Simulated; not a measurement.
# RbBr (Fm-3m): converging a phonon calculation, part 4 of 4

Aim: how dense must the meshes and how high the cutoff be for the phonons of RbBr (Fm-3m)?

DFT LDA, scalar-relativistic, plane waves, PAW; PAW set soft_1.

So far. Step 11 (Another k mesh, q mesh 2×2×2): The highest optical mode at the zone centre (no LO-TO term) is 99.2 cm⁻¹, +0.0 cm⁻¹ against the base run. Step 12 (Another k mesh, k-mesh 12×12×12, q mesh 2×2×2): The highest optical mode at the zone centre (no LO-TO term) is 99.2 cm⁻¹, +0.0 cm⁻¹ against the base run. The relaxed cell has a = 6.669 Å (conventional setting).

The database entry behind the starting cell differs from later determinations by our own check (about 0.5 % short), so it need not match the best structure at ambient conditions.

## 16. Another cutoff, cutoff 290 eV, q mesh 2×2×2

The cutoff is set to 290 eV on a small fixed q mesh.

Contents of input.yaml:

```yaml
crystal:
  lattice:
    - [0.0, 3.3344048055, 3.3344048055]
    - [3.3344048055, 0.0, 3.3344048055]
    - [3.3344048055, 3.3344048055, 0.0]
  atoms:
    - { symbol: Rb, position: [0.0, 0.0, 0.0] }
    - { symbol: Br, position: [0.5, 0.5, 0.5] }
kpoints:
  mp_grid: { grid: [8, 8, 8] }
hamiltonian:
  xc: lda
  pseudopotentials: { kind: paw, paw: { folder: soft_1 }, xc_functional: pbe }
scf:
  occupations: { method: fixed }
output:
  eigenvalues: true
phonons:
  method: dfpt
  qmesh: [2, 2, 2]
  temperatures: { t_max: 1000, t_step: 50 }
  qpath:
    path:
      - [[0.0, 0.0, 0.0], [0.5, 0.0, 0.5], [0.625, 0.25, 0.625]]
      - [[0.375, 0.375, 0.75], [0.0, 0.0, 0.0], [0.5, 0.5, 0.5], [0.5, 0.25, 0.75], [0.5, 0.0, 0.5]]
    npoints: 10
basis:
  ecutwfc: 290
```

On the command line:

```
> dft run input.yaml --threads 4 --pin off --max-ram 10240MiB --backend cpu --events-out ev --progress --plain --runs-dir out
```

Numbers of over 12 decimals in the logs are rounded to 6 here.

What it wrote:

```text
[...]
Crystal: 2 atoms, lattice volume = 74.146 Å³
Basis set: ecut = 290 eV, 869 PW (Γ), exchange–correlation on 54×54×54 points (8 copies of the dense FFT grid, shifted against one another)
Bands: 12, of which v1, the nominal top of the filled ones, is band 8 counted from 1 (7 counted from 0)
Symmetry: 48 space group operations
k-points: 29 of 512
[...]
SCF iter   1: F=—  HF=-5868.696795 eV  |F-HF|=—  |Δ(HF+E_count)|=         —  Δρ=3.05e-2  dr2=1.36e0  ethr=3.10e-3  ⟨swp⟩=5.1  Hψ=1873  notcnv=0  defer=52
[...]
SCF iter   8: F=-5868.106738 eV  HF=-5868.106738 eV  |F-HF|=1.82e-12  |Δ(HF+E_count)|=  2.00e-11  Δρ=7.40e-8  dr2=4.47e-12  ethr=1.00e-12  ⟨swp⟩=7.1  Hψ=2480  notcnv=0
SCF 1 converged in 8 iterations: F = -5868.106738 eV  dr2 = 4.47e-12
[...]
k-points: 59 of 512 (irreducible under 8 space group operations, time reversal used)
[...]
SCF iter   3: F=-5868.106738 eV  HF=-5868.106738 eV  |F-HF|=2.73e-12  |Δ(HF+E_count)|=  3.64e-12  Δρ=1.64e-7  dr2=9.23e-12  ethr=1.00e-12  ⟨swp⟩=1.0  Hψ=1652  notcnv=0
SCF 2 converged in 3 iterations: F = -5868.106738 eV  dr2 = 9.23e-12
[...]
SCF converged after 8 iterations
Free energy (F): -5868.106738 eV
[...]
Internal energy: -5868.106738 eV  (E = F + TS)
E sigma→0 (E₀):  -5868.106738 eV
Fermi energy:    1.541745 eV
[...]
--- Band table (eV; the first three rows and the last of 29) ---
  k-point 0: bands = [... 4 lower, -6.7318, 1.5417, 1.5417, 1.5417, 5.7032, 8.5905, 8.5905, 8.5905]
  k-point 1: bands = [... 4 lower, -6.7217, 1.3059, 1.4685, 1.4685, 6.1362, 8.4808, 8.7942, 8.7942]
  k-point 2: bands = [... 4 lower, -6.6973, 0.8437, 1.3017, 1.3017, 7.1045, 8.4694, 9.3808, 9.3808]
  k-point 28: bands = [... 4 lower, -6.7034, 0.9286, 1.1588, 1.1588, 8.4014, 8.4014, 9.8557, 10.2575]
[...]
ASR residual: 9.399e-5 → 0.000e0 eV/Å²; symmetrization residual: 1.394e-5 eV/Å²
  ASR residual per site (eV/Å²): 9.40e-5 3.90e-5
  Γ frequencies (cm⁻¹): 0.00 0.00 0.00 99.44 99.44 99.44
[...]
ε∞ (high-frequency dielectric tensor):
        2.728089    -0.000000    -0.000000
        0.000000     2.728089    -0.000000
       -0.000000     0.000000     2.728089
[...]
Born effective charges Z* (e; rows j = field, columns β = displacement):
    site 0:
         1.14158   -0.00000    0.00000
        -0.00000    1.14158   -0.00000
        -0.00000   -0.00000    1.14158
    site 1:
        -1.14158    0.00000    0.00000
         0.00000   -1.14158    0.00000
         0.00000    0.00000   -1.14158
  Z* charge neutrality: 5.642e-5 e pre-enforcement
[...]
optical modes at Γ without the LO–TO term, one row a degenerate level:
      ω (cm⁻¹)  modes    IR ((D/Å)²/amu)
         99.44      3             2.1842
  optical modes at Γ + LO–TO along q̂ = [1.0000, 0.0000, 0.0000]:
      ω (cm⁻¹)  modes    IR ((D/Å)²/amu)
         99.44      2             1.4561
        132.54      1             0.7281
  optical modes at Γ + LO–TO along q̂ = [0.0000, 1.0000, 0.0000]:
      ω (cm⁻¹)  modes    IR ((D/Å)²/amu)
         99.44      2             1.4561
        132.54      1             0.7281
  optical modes at Γ + LO–TO along q̂ = [0.0000, 0.0000, 1.0000]:
      ω (cm⁻¹)  modes    IR ((D/Å)²/amu)
         99.44      2             1.4561
        132.54      1             0.7281
--- Phonons (arbitrary-q DFPT): 3 irreducible q on the 2×2×2 mesh ---
[...]
interpolated dispersion: 63 rows × 6 modes
[...]
```

The job ended after 14 s (4 threads of Arm Neoverse V1, shared host; peak memory 0.47 GiB).

The run finished; it serves as a test, and its numbers are not taken as the result.

## 17. Another cutoff, cutoff 360 eV, q mesh 2×2×2

The cutoff is set to 360 eV on a small fixed q mesh.

input.yaml: that of step 16 with these lines changed.

```diff
@@ -27,2 +27,2 @@
 basis:
-  ecutwfc: 290
+  ecutwfc: 360
```

What it wrote:

```text
[...]
Crystal: 2 atoms, lattice volume = 74.146 Å³
Basis set: ecut = 360 eV, 1139 PW (Γ), exchange–correlation on 60×60×60 points (8 copies of the dense FFT grid, shifted against one another)
Bands: 12, of which v1, the nominal top of the filled ones, is band 8 counted from 1 (7 counted from 0)
Symmetry: 48 space group operations
k-points: 29 of 512
[...]
optical modes at Γ + LO–TO along q̂ = [0.0000, 1.0000, 0.0000]:
      ω (cm⁻¹)  modes    IR ((D/Å)²/amu)
         99.31      2             1.4558
        132.41      1             0.7279
  optical modes at Γ + LO–TO along q̂ = [0.0000, 0.0000, 1.0000]:
      ω (cm⁻¹)  modes    IR ((D/Å)²/amu)
         99.31      2             1.4558
        132.41      1             0.7279
--- Phonons (arbitrary-q DFPT): 3 irreducible q on the 2×2×2 mesh ---
[...]
interpolated dispersion: 63 rows × 6 modes
[...]
[key lines of the parts left out:]
SCF converged after 8 iterations
Free energy (F): -5868.149993 eV
Fermi energy:    1.543135 eV
```

Wall time 16 s (4 threads); peak memory 0.54 GiB; 57 s of CPU time.

Frequencies (cm⁻¹) solved at each irreducible wavevector; negative means imaginary. Frequencies by wavevector, by row:

| q in reciprocal lattice units | star | mode 1 | mode 2 | mode 3 | mode 4 | mode 5 | mode 6 |
| --- | --- | --- | --- | --- | --- | --- | --- |
| 0 0 0 | 1 | 0 | 0 | 0 | 99.3 | 99.3 | 99.3 |
| 0 0 -0.5 | 4 | 71.9 | 71.9 | 76.8 | 76.8 | 93 | 100.7 |
| 0 -0.5 -0.5 | 3 | 30 | 30 | 56.7 | 101.9 | 101.9 | 104.8 |

The highest optical mode at the zone centre (no LO-TO term) is 99.3 cm⁻¹, +0.1 cm⁻¹ against the base run.

## 18. Another cutoff, cutoff 550 eV, q mesh 2×2×2

The cutoff is set to 550 eV on a small fixed q mesh.

input.yaml: that of step 17 with these lines changed.

```diff
@@ -27,2 +27,2 @@
 basis:
-  ecutwfc: 360
+  ecutwfc: 550
```

What it wrote:

```text
[...]
Crystal: 2 atoms, lattice volume = 74.146 Å³
Basis set: ecut = 550 eV, 2109 PW (Γ), exchange–correlation on 80×80×80 points (8 copies of the dense FFT grid, shifted against one another)
Bands: 12, of which v1, the nominal top of the filled ones, is band 8 counted from 1 (7 counted from 0)
Symmetry: 48 space group operations
k-points: 29 of 512
[...]
optical modes at Γ + LO–TO along q̂ = [0.0000, 1.0000, 0.0000]:
      ω (cm⁻¹)  modes    IR ((D/Å)²/amu)
         99.26      2             1.4557
        132.38      1             0.7278
  optical modes at Γ + LO–TO along q̂ = [0.0000, 0.0000, 1.0000]:
      ω (cm⁻¹)  modes    IR ((D/Å)²/amu)
         99.26      2             1.4557
        132.38      1             0.7278
--- Phonons (arbitrary-q DFPT): 3 irreducible q on the 2×2×2 mesh ---
[...]
interpolated dispersion: 63 rows × 6 modes
[...]
[key lines of the parts left out:]
SCF converged after 8 iterations
Free energy (F): -5868.153228 eV
Fermi energy:    1.542926 eV
```

The job ended after 33 s (4 threads; peak memory 0.71 GiB).

The highest optical mode at the zone centre (no LO-TO term) is 99.3 cm⁻¹, +0.0 cm⁻¹ against the base run.

## 19. Summary of results

```
mean frequency, q mesh 2×2×2                                             : 76.4 cm⁻¹
mean frequency, q mesh 3×3×3                                             : 76.3 cm⁻¹
mean frequency, q mesh 6×6×6                                             : 76.3 cm⁻¹
highest optical mode at the zone centre (no LO-TO term), k-mesh 2×2×2    : 90.5 cm⁻¹
highest optical mode at the zone centre (no LO-TO term), k-mesh 4×4×4    : 99.2 cm⁻¹
highest optical mode at the zone centre (no LO-TO term), k-mesh 6×6×6    : 99.2 cm⁻¹
highest optical mode at the zone centre (no LO-TO term), k-mesh 8×8×8    : 99.2 cm⁻¹
highest optical mode at the zone centre (no LO-TO term), k-mesh 12×12×12 : 99.2 cm⁻¹
highest optical mode at the zone centre (no LO-TO term), cutoff 170 eV   : 105 cm⁻¹
highest optical mode at the zone centre (no LO-TO term), cutoff 230 eV   : 98.0 cm⁻¹
highest optical mode at the zone centre (no LO-TO term), cutoff 290 eV   : 99.4 cm⁻¹
highest optical mode at the zone centre (no LO-TO term), cutoff 360 eV   : 99.3 cm⁻¹
highest optical mode at the zone centre (no LO-TO term), cutoff 550 eV   : 99.3 cm⁻¹
```

In words: Over the whole q mesh series, coarse runs included, the mean frequency runs from 76.3 to 76.4 cm⁻¹; from 2×2×2 on it stays within 0.1 cm⁻¹ of the finest run (6×6×6), against a tolerance of 1.0. The k mesh changes along this series too, so part of the change is its. Over the whole k mesh series, coarse runs included, the lowest mode on the q mesh (acoustic modes at Γ apart) runs from 15.3 to 30.0 cm⁻¹; from 4×4×4 on all solved modes stay within 0.1 cm⁻¹ of the finest run (12×12×12), against a tolerance of 1.0. Over the whole cutoff series, coarse runs included, the lowest mode on the q mesh (acoustic modes at Γ apart) runs from 28.5 to 30.4 cm⁻¹; from 290 eV on all solved modes stay within 0.2 cm⁻¹ of the finest run (550 eV), against a tolerance of 1.0. All runs share the cell relaxed at the base settings, which is not exactly at rest under another k mesh or cutoff. The PAW files were made for PBE and serve the other functionals too. These are harmonic frequencies at zero temperature: anharmonic shifts, linewidths and thermal expansion are left out.

[Logs are printed without paths, hosts, clocks, repeated set-up lines and the standing remarks that a program may print on its own settings, such as how far it seeks lower states.]

[Hosts, paths, dates, database ids (printed as entryN), source tags and the programs' standing remarks are cut or masked in the printed files.]
